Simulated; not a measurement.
**Glassy Al2O3 (180 atoms): from LDA to hybrid functionals**

The cell holds 180 atoms: 72 Al and 108 O. Its edges and angles: a = 12.596 Å, b = 12.596 Å, c = 12.596 Å, α = 90.0°, β = 90.0°, γ = 90.0°. 180 atoms (72 Al, 108 O) placed at random at 3.05 g/cm^3, melted at 4500 K for 20 ps at fixed volume with the Morse and Coulomb pair potential with partial charges (Pedone, Malavasi, Menziani, Cormack and Segre, J. Phys. Chem. B 110, 11780 (2006)). Quenched from 4500 K to 300 K at 20 K/ps and fixed volume, held 5 ps. The density is a measured one.

* method: Kohn-Sham DFT, PBE, PAW (set soft_2), plane waves (and 4 further levels or steps)
* program: unnamed code
* settings of one run: cutoff 420 eV, 1×1×1 k-mesh, fixed occupations, threads 4, repeats 1×1×1, PAW set soft 2
* cost: 7 runs, 23 min in all on 4 threads of Arm Neoverse V2, shared host (the runs of this entry)
* notes: One k-point samples the zone, so gaps and level spacings can miss the band edges. Filled and empty levels are parted by 2.90 eV (at Γ alone); a semilocal functional tends to put such gaps too low. In a disordered cell it changes from sample to sample, and tail or defect levels can set it. The pressure of 4.4 GPa is that of one thermal frame, in which the classical model’s bond lengths enter as well as the volume, without the kinetic term. Only the Γ point is sampled, in a cell whose shortest periodic width is 13 Å.
* free energy per atom: -556.7640 eV/atom
* pressure: 4.442 GPa
* r.m.s. force component: 0.9606 eV/Å
* spacing of highest filled and lowest empty level: 2.901 eV
* wall time of the 6 DFT runs: 23 min

In order of size, the gap is 2.79 eV (LDA), 2.81 eV (PBEsol), 2.90 eV (PBE), 3.53 eV (r2SCAN) and 4.55 eV (HSE06). Among the changes of functional, dispersion, potentials or spin set against this reference, functional LDA moves the forces most, by 103 meV/Å r.m.s. (11 %).

[Hosts, paths, dates, database ids (printed as entryN), source tags and the programs' standing remarks are cut or masked in the printed files.]
